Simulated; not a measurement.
# Charge state 0 of V_C in Rb2PtC2 (P-3m1)

Aim: the structure, spin and electronic states of V_C in Rb2PtC2 (P-3m1) with charge 0. The model is a cell of 40 host atoms with 1 C taken out.

Main program and level: unnamed code; plane-wave PAW DFT, LDA and PBEsol; relaxation and single points of a defect supercell.

Report form: the programs' logs are mostly left out.

## Step 1: Set-up

The cell holds 39 atoms: 16 Rb, 8 Pt and 15 C. Cell: a = 10.428 Å, b = 10.428 Å, c = 10.328 Å, α = 90.0°, β = 90.0°, γ = 120.0°. It derives from Rb2PtC2 (space group P-3m1). Nearest the centre at fractional (0.500, 0.500, 0.689): C39 at 1.27 Å, Pt38 at 1.95 Å, Rb26 at 3.05 Å, Rb36 at 3.05 Å, Rb6 at 3.05 Å, Pt33 at 3.21 Å, Rb17 at 3.50 Å, Rb37 at 3.50 Å.

Structure file:

```xyz
39
Lattice="10.4279 0.0000 0.0000 -5.2139 9.0308 0.0000 0.0000 0.0000 10.3276" Properties=species:S:1:pos:R:3 pbc="T T T"
Rb    0.0000    3.0103    1.4300
Rb    2.6070    1.5051    3.7338
Pt    0.0000    0.0000    0.0000
C     0.0000    0.0000    3.2145
C     0.0000    0.0000    1.9493
Rb    0.0000    3.0103    6.5938
Rb    2.6070    1.5051    8.8976
Pt    0.0000    0.0000    5.1638
C     0.0000    0.0000    8.3783
C     0.0000    0.0000    7.1131
Rb   -2.6070    7.5257    1.4300
Rb    0.0000    6.0205    3.7338
Pt   -2.6070    4.5154    0.0000
C    -2.6070    4.5154    3.2145
C    -2.6070    4.5154    1.9493
Rb   -2.6070    7.5257    6.5938
Rb    0.0000    6.0205    8.8976
Pt   -2.6070    4.5154    5.1638
C    -2.6070    4.5154    8.3783
C    -2.6070    4.5154    7.1131
Rb    5.2139    3.0103    1.4300
Rb    7.8209    1.5051    3.7338
Pt    5.2139    0.0000    0.0000
C     5.2139    0.0000    3.2145
C     5.2139    0.0000    1.9493
Rb    5.2139    3.0103    6.5938
Rb    7.8209    1.5051    8.8976
Pt    5.2139    0.0000    5.1638
C     5.2139    0.0000    8.3783
C     5.2139    0.0000    7.1131
Rb    2.6070    7.5257    1.4300
Rb    5.2139    6.0205    3.7338
Pt    2.6070    4.5154    0.0000
C     2.6070    4.5154    3.2145
C     2.6070    4.5154    1.9493
Rb    2.6070    7.5257    6.5938
Rb    5.2139    6.0205    8.8976
Pt    2.6070    4.5154    5.1638
C     2.6070    4.5154    8.3783
```

Screening for the image-charge correction: ε∞ = (3.67, 3.67, 15.05), ε0 = (5.92, 5.92, 24.64), computed on the host (DFPT, LDA).

The cell's shortest repeat is 10.3 Å.

## Step 2: Relaxation, LDA

Each atom starts 0.05 Å or so off its site in a random direction: a symmetric start keeps its symmetry, and would miss off-centre moves and Jahn–Teller distortions. Forces are taken at one point at (¼, ¼, ¼).

q0.relax/input.yaml reads:

```yaml
crystal:
  lattice:
    - [5.2139449, 3.0e-08, 0.0]
    - [-2.60697247, 4.51540872, 0.0]
    - [0.0, 0.0, 5.16378908]
  atoms:
    - { symbol: Rb, position: [0.33333333, 0.66666667, 0.27692564] }
    - { symbol: Rb, position: [0.66666667, 0.33333333, 0.72307436] }
    - { symbol: Pt, position: [0.0, 0.0, 0.0] }
    - { symbol: C, position: [0.0, 0.0, 0.62250056] }
    - { symbol: C, position: [0.0, 0.0, 0.37749944] }
  supercell: [2, 2, 2]
  defects: [{ vacancy: 39 }]
basis:
  ecutwfc: 420
  xc_grid: 2
hamiltonian:
  xc: lda
kpoints:
  mp_grid: { grid: [1, 1, 1], shift: [0.25, 0.25, 0.25] }
scf:
  occupations: { method: fixed }
  max_iter: 100
output:
  forces: true
  charged_corrections: { epsilon: [3.67, 3.67, 15.05], static_epsilon: [5.92, 5.92, 24.64] }
relax:
  f_tol: 0.02
  max_steps: 80
  random_displacement: { amplitude: 0.05, seed: 9879 }
checkpoint:
  write: "../q0.relax.run"
  compress: false
  write_wavefunctions: true
  write_every: 100000
```

The run is started by

```sh
$ dft run input.yaml --threads 4 --pin off --max-ram 6594MiB --backend cpu --events-out ev --progress --plain --runs-dir out
```

Elapsed: 1.8 min, on 4 threads of Arm Neoverse V2, shared host; peak memory 1.4 GiB; 6.7 min of CPU time.

Relaxation path:

```tsv
step	energy less that of the first step (eV)	largest force component (eV/Å)
1	0.0000	7.6879
2	-1.2797	1.8025
3	-1.4611	0.2102
4	-1.4681	0.1260
5	-1.4696	0.0249
6	-1.4698	0.0056
```

The atoms that moved most (Å, from the sites as typed, ahead of the random displacement, the mean shift of all atoms taken out):

```tsv
atom	dx	dy	dz	length
Pt33	0.002	-0.002	-0.201	0.201
C39	0.004	-0.005	-0.137	0.137
Rb36	0.001	-0.096	0.082	0.126
Rb26	-0.077	0.045	0.088	0.125
Rb6	0.081	0.051	0.079	0.124
Pt38	0.003	-0.002	-0.071	0.072
C35	0.004	-0.003	-0.063	0.064
Rb37	0.052	0.033	-0.001	0.062
```

Final coordinates:

```xyz
39
Lattice="10.4279 0.0000 0.0000 -5.2139 9.0308 0.0000 0.0000 0.0000 10.3276" Properties=species:S:1:pos:R:3 pbc="T T T"
Rb   -0.0050    3.0013    1.4250
Rb    2.6120    1.4738    3.7160
Pt    0.0015   -0.0002    0.0334
C     0.0022   -0.0003    3.2509
C     0.0064   -0.0027    1.9817
Rb    0.0845    3.0568    6.6791
Rb    2.6125    1.4449    8.9052
Pt   -0.0058    0.0032    5.1989
C    -0.0068    0.0061    8.4138
C    -0.0114    0.0077    7.1447
Rb   -2.6035    7.5223    1.4500
Rb   -0.0153    6.0219    3.7052
Pt   -2.6061    4.5131    0.0224
C    -2.6029    4.5139    3.2398
C    -2.6025    4.5182    1.9707
Rb   -2.6066    7.5220    6.6045
Rb   -0.0471    6.0383    8.8988
Pt   -2.6052    4.5068    5.1877
C    -2.6079    4.5006    8.4023
C    -2.6073    4.4973    7.1336
Rb    5.2320    2.9985    1.4357
Rb    7.8248    1.5013    3.7900
Pt    5.2185   -0.0101    0.0242
C     5.2169   -0.0094    3.2418
C     5.2140   -0.0119    1.9726
Rb    5.1409    3.0505    6.6885
Rb    7.8225    1.5019    8.8541
Pt    5.2222   -0.0050    5.1898
C     5.2278   -0.0033    8.4045
C     5.2300   -0.0003    7.1356
Rb    2.6119    7.5297    1.4246
Rb    5.2416    6.0310    3.7098
Pt    2.6134    4.5081   -0.1938
C     2.6145    4.5060    3.1808
C     2.6149    4.5072    1.8927
Rb    2.6114    7.4249    6.6828
Rb    5.2701    6.0489    8.9035
Pt    2.6140    4.5083    5.0991
C     2.6153    4.5057    8.2478
```

The largest force component ends at 0.0056 eV/Å, within the tolerance of 0.02 eV/Å. The energy fell by 1.47 eV, counted from the randomly displaced start.

The atoms nearest to the centre after the run:

```tsv
atom	distance (Å)
C39	1.135
Pt38	2.014
Rb36	2.941
Rb6	2.946
Rb26	2.958
Pt33	3.021
Rb17	3.543
Rb7	3.555
Rb37	3.557
```

## Step 3: Single point on the relaxed structure

This run also reports how far each state near the gap is spread.

q0.point/input.yaml reads:

```yaml
crystal:
  checkpoint: "../q0.relax.run"
  host: checkpoint
basis:
  ecutwfc: 420
  xc_grid: 2
hamiltonian:
  xc: lda
kpoints:
  mp_grid: { grid: [1, 1, 1], shift: [0.25, 0.25, 0.25] }
scf:
  occupations: { method: fermi_dirac, width: 0.01 }
  max_iter: 100
output:
  forces: true
  eigenvalues: true
  charged_corrections:
    epsilon: [3.67, 3.67, 15.05]
    static_epsilon: [5.92, 5.92, 24.64]
    defect_position: [0.5, 0.5, 0.688972]
  eigenstates: { localisation: true }
  populations: true
  band_densities: [{ bands: [v1, v1] }, { bands: [c1, c1] }]
  write_density: true
  write_potential: true
  volumetric_format: npy
  elf: true
checkpoint:
  write: "../q0.point.run"
  compress: false
  write_wavefunctions: false
  write_every: 100000
```

Run time: 19 s. Hardware: 4 threads; peak memory 1.3 GiB.

From eigenstates.tsv, first k-point; energies on the run's zero. The participation number counts the atoms that a state is spread over, of 39; bands count from 0.

```tsv
spin	band	energy (eV)	occupation	participation	largest share on	share
both	169	5.886	2.00	16.1	Pt18	0.12
both	170	5.893	2.00	12.0	Pt18	0.13
both	171	5.917	2.00	13.2	Pt28	0.14
both	172	5.925	2.00	16.5	Pt8	0.11
both	173	6.944	1.09	4.9	C39	0.38
both	174	6.948	0.91	4.7	C39	0.39
both	175	8.134	0.00	29.6	Pt8	0.07
both	176	8.195	0.00	28.9	Pt8	0.07
both	177	8.256	0.00	24.4	Pt38	0.08
both	178	8.354	0.00	9.3	Pt38	0.28
both	179	8.407	0.00	29.6	Pt18	0.06
```

Löwdin populations of the atoms near the centre, and their excess over far atoms of the same element, which can also hold differences between inequivalent host sites (the log counts sites from 0):

```tsv
atom	distance from the centre (Å)	electrons	excess
C39	1.13	4.963	0.379
Pt38	2.01	18.250	0.152
Rb36	2.94	8.288	0.024
Rb6	2.95	8.293	0.029
Rb26	2.96	8.294	0.030
Pt33	3.02	17.916	-0.182
Rb17	3.54	8.304	0.040
Rb7	3.56	8.293	0.029
```

Valence density in the ac plane at fractional y = 0.500, through the centre, with atoms of Pt and C within 0.45 Å of it. It is the smooth field of the valence electrons, not physical close to the nuclei.

Values in units of 1e0 e/Å³, 13 rows by 16 columns, each cell a mean:
```
5.2 1.1 0.1 0.0 0.0 0.1 0.7 5.7 7.5 1.6 0.1 0.0 0.0 0.1 0.5 3.9
1.2 0.4 0.1 0.1 0.1 0.1 0.2 1.0 1.4 0.4 0.1 0.1 0.1 0.1 0.2 1.0
1.8 0.5 0.1 0.0 0.0 0.1 0.2 1.2 1.5 0.5 0.1 0.0 0.0 0.1 0.3 1.4
1.8 0.5 0.1 0.0 0.0 0.0 0.1 0.5 0.6 0.2 0.1 0.0 0.0 0.0 0.3 1.4
1.4 0.4 0.1 0.1 0.1 0.1 0.1 0.1 0.1 0.1 0.1 0.1 0.1 0.1 0.2 1.1
3.6 0.8 0.1 0.0 0.0 0.1 0.3 1.9 2.6 0.6 0.1 0.0 0.0 0.1 0.4 2.7
8.8 1.9 0.2 0.0 0.0 0.1 0.8 6.9 9.1 1.9 0.2 0.0 0.0 0.1 0.8 6.7
1.7 0.5 0.1 0.0 0.0 0.1 0.3 1.7 2.3 0.6 0.1 0.0 0.0 0.1 0.3 1.3
1.5 0.4 0.1 0.1 0.1 0.1 0.2 1.1 1.5 0.4 0.1 0.0 0.1 0.1 0.2 1.2
2.0 0.5 0.1 0.0 0.0 0.0 0.3 1.4 1.9 0.5 0.1 0.0 0.0 0.0 0.3 1.5
1.6 0.5 0.1 0.0 0.0 0.0 0.2 1.3 1.6 0.5 0.1 0.0 0.0 0.1 0.3 1.3
1.3 0.4 0.1 0.1 0.1 0.1 0.2 0.7 0.9 0.3 0.1 0.0 0.1 0.1 0.2 1.0
7.7 1.6 0.1 0.0 0.0 0.1 0.5 4.1 5.5 1.2 0.1 0.0 0.0 0.1 0.7 5.9
```
Columns run along a (10.4 Å), rows up along c (10.3 Å). Atoms in or near the plane, at fractional coordinates: Pt at (0.00, 0.00), C at (0.00, 0.31), C at (0.00, 0.19), Pt at (0.00, 0.50), C at (0.00, 0.81), C at (0.00, 0.69), Pt at (0.50, 0.98), C at (0.50, 0.31), C at (0.50, 0.18), Pt at (0.50, 0.49), C at (0.50, 0.80).

Electrostatic potential energy in the ac plane at fractional y = 0.500, through the centre, with atoms of Pt and C within 0.45 Å of it. With pseudopotentials it is smooth inside the atoms' cores, unlike the true potential.

Ten even steps from '0' (-68 eV) to '9' (10 eV), each cell a mean:
```
02699999999951002799999999840
46899999999974125899999999975
78999999999998778999999999998
26999999999997458999999999983
04899999999984016999999999971
47999999999996348999999999986
15999999999999999999999999983
04899999999999999999999999972
68999999999999999999999999996
68999999999998889999999999987
13799999999984236999999999852
00599999999961003799999999830
02699999999961003899999999840
46899999999985346999999999975
78999999999998779999999999998
25999999999996348999999999983
04899999999984016999999999972
47999999999997458999999999986
15999999999996348999999999983
04899999999984016999999999972
67999999999997558999999999996
68999999999999889999999999987
13799999999986447999999999852
00599999999962003899999999830
```
Columns run along a (10.4 Å; values clipped at the 3rd and 97th percentile), rows up along c (10.3 Å). Atoms in or near the plane, at fractional coordinates: Pt at (0.00, 0.00), C at (0.00, 0.31), C at (0.00, 0.19), Pt at (0.00, 0.50), C at (0.00, 0.81), C at (0.00, 0.69), Pt at (0.50, 0.98), C at (0.50, 0.31), C at (0.50, 0.18), Pt at (0.50, 0.49), C at (0.50, 0.80).

ELF in the ac plane at fractional y = 0.500, through the centre, with atoms of Pt and C within 0.45 Å of it. It is the smooth field of the valence electrons, not physical close to the nuclei.

Values, 13 rows by 16 columns, each cell a mean:
```
0.53 0.39 0.25 0.05 0.04 0.22 0.38 0.58 0.63 0.43 0.30 0.06 0.03 0.18 0.35 0.50
0.65 0.52 0.13 0.08 0.11 0.11 0.40 0.55 0.57 0.47 0.19 0.07 0.11 0.08 0.40 0.64
0.47 0.64 0.17 0.04 0.05 0.10 0.60 0.61 0.46 0.71 0.23 0.04 0.05 0.09 0.53 0.58
0.57 0.65 0.19 0.04 0.06 0.06 0.49 0.85 0.87 0.66 0.14 0.06 0.05 0.09 0.54 0.64
0.66 0.58 0.15 0.12 0.20 0.06 0.16 0.29 0.31 0.21 0.07 0.16 0.16 0.07 0.46 0.68
0.46 0.36 0.23 0.05 0.06 0.12 0.31 0.38 0.40 0.33 0.19 0.06 0.05 0.15 0.33 0.43
0.67 0.46 0.33 0.06 0.03 0.24 0.41 0.63 0.67 0.47 0.32 0.07 0.03 0.25 0.41 0.63
0.46 0.36 0.17 0.06 0.07 0.11 0.32 0.44 0.47 0.36 0.18 0.06 0.07 0.11 0.32 0.44
0.52 0.63 0.15 0.09 0.13 0.07 0.47 0.62 0.54 0.61 0.14 0.08 0.13 0.08 0.50 0.62
0.74 0.67 0.20 0.02 0.02 0.08 0.56 0.74 0.71 0.68 0.20 0.02 0.02 0.09 0.55 0.76
0.44 0.64 0.17 0.07 0.09 0.07 0.55 0.57 0.43 0.66 0.18 0.07 0.09 0.07 0.52 0.57
0.53 0.41 0.15 0.08 0.10 0.07 0.37 0.58 0.60 0.47 0.14 0.08 0.10 0.09 0.34 0.51
0.64 0.44 0.30 0.05 0.03 0.22 0.37 0.51 0.56 0.39 0.30 0.06 0.03 0.22 0.40 0.60
```
Columns run along a (10.4 Å), rows up along c (10.3 Å). Atoms in or near the plane, at fractional coordinates: Pt at (0.00, 0.00), C at (0.00, 0.31), C at (0.00, 0.19), Pt at (0.00, 0.50), C at (0.00, 0.81), C at (0.00, 0.69), Pt at (0.50, 0.98), C at (0.50, 0.31), C at (0.50, 0.18), Pt at (0.50, 0.49), C at (0.50, 0.80).

## Step 4: Single point on the relaxed structure, PBEsol

PBEsol on the same structure is run to see how far the result rests on the functional, though not on the errors that semilocal functionals share. This run also reports how far each state near the gap is spread.

q0.pbesol/input.yaml, as its differences from q0.point/input.yaml of step 3:

```diff
@@ -7,3 +7,3 @@
 hamiltonian:
-  xc: lda
+  xc: pbesol
 kpoints:
@@ -26,5 +26,5 @@
   volumetric_format: npy
-  elf: true
 checkpoint:
-  write: "../q0.point.run"
+  read: "../q0.relax.run"
+  write: "../q0.pbesol.run"
   compress: false
```

Wall time 42 s (4 threads); peak memory 1.4 GiB; 2.6 min of CPU time.

Under PBEsol at one point at (¼, ¼, ¼) the largest force component on this structure is 0.28 eV/Å, so it isn't at rest in these settings.

Valence density in the ac plane at fractional y = 0.500, through the centre, with atoms of Pt and C within 0.45 Å of it. It is the smooth field of the valence electrons, not physical close to the nuclei.

Ten steps, logarithmic in the rise over the least value, from '0' (0 e/Å³) to '9' (11 e/Å³), each cell a mean:
```
98631000001369998421000002479
65421000001247886310000001346
54310000000134554210000001235
65310000000135554210000001245
65310000000135554210000001245
65310000000134554210000001246
65310000000123332100000001246
65310000000011211000000001245
54310000000011111000000001245
54310000000123332100000001245
87521000001246876310000001368
99631000001368998421000002479
98631000001368997420000002479
65421000001246775310000001346
54310000000134554210000001235
65310000000135554210000001245
65310000000135654210000001245
65310000000135664210000001246
65310000000135664210000001246
65310000000135654210000001245
54310000000134554210000001245
54310000000123443210000001245
87521000001235765310000001368
99631000001368997420000002479
```
Columns run along a (10.4 Å), rows up along c (10.3 Å). Atoms in or near the plane, at fractional coordinates: Pt at (0.00, 0.00), C at (0.00, 0.31), C at (0.00, 0.19), Pt at (0.00, 0.50), C at (0.00, 0.81), C at (0.00, 0.69), Pt at (0.50, 0.98), C at (0.50, 0.31), C at (0.50, 0.18), Pt at (0.50, 0.49), C at (0.50, 0.80).

From the caveats of place-levels on the LDA run of this state at one point at (¼, ¼, ¼), each cut to its opening words:

- charge 0: its displacements don't fall off away from the defect: farther atoms stand 0.033 Å off the host's places

## Step 5: What came out

| Item | Value |
| --- | --- |
| charge | 0 |
| total moment | none, the run has no spin polarisation |
| energy gained in the first finished relaxation of this state as set up | 1.47 eV, from the randomly displaced start |
| largest displacement from the ideal sites (LDA) | 0.20 Å |
| atoms nearest to the centre (LDA) | C 1.13, Pt 2.01, Rb 2.94, Rb 2.95, Rb 2.96, Pt 3.02 Å |
| states at the filling edge (LDA, one point at (¼, ¼, ¼)) | filled in part |
| states at the filling edge (PBEsol, one point at (¼, ¼, ¼)) | filled in part |

At charge 0 the cell relaxes by 1.47 eV from its start (a figure that depends in part on that start) in its first finished relaxation; after the last one (LDA) atoms stand up to 0.20 Å from the ideal sites. place-levels (LDA) holds charge 0 at 0 μB, and puts (+1/0) at 0.29 eV above the valence top, with a gap of 1.08 eV. The energy fell by 1.470 eV from the randomly displaced start; against the sites as typed, Pt33 ends farthest off, by 0.20 Å, once the mean shift is taken out. Under LDA at one point at (¼, ¼, ¼), some levels at the filling edge are filled in part, under a smearing of 0.01 eV. Under PBEsol at one point at (¼, ¼, ¼), some levels at the filling edge are filled in part, under a smearing of 0.01 eV. Filled and empty levels lie under 1 eV apart, and no spin-polarised run was made, so a triplet could lie lower. Limits (LDA results): one k-point off the zone centre stands for the whole zone; LDA makes the gap too small and tends to spread out bound carriers; spin–orbit coupling, which can matter with heavy atoms, is left out.

[Logs are printed without paths, hosts, clocks, repeated set-up lines and the standing remarks that a program may print on its own settings, such as how far it seeks lower states.]

[Hosts, paths, dates, database ids (printed as entryN), source tags and the programs' standing remarks are cut or masked in the printed files.]

[A defect's name tells the site on which it was built; relaxed atoms can leave that site.]

[For some hosts the program warned that the k-mesh of the response run may be too coarse for force constants and the static dielectric constant; such warnings are not shown here.]
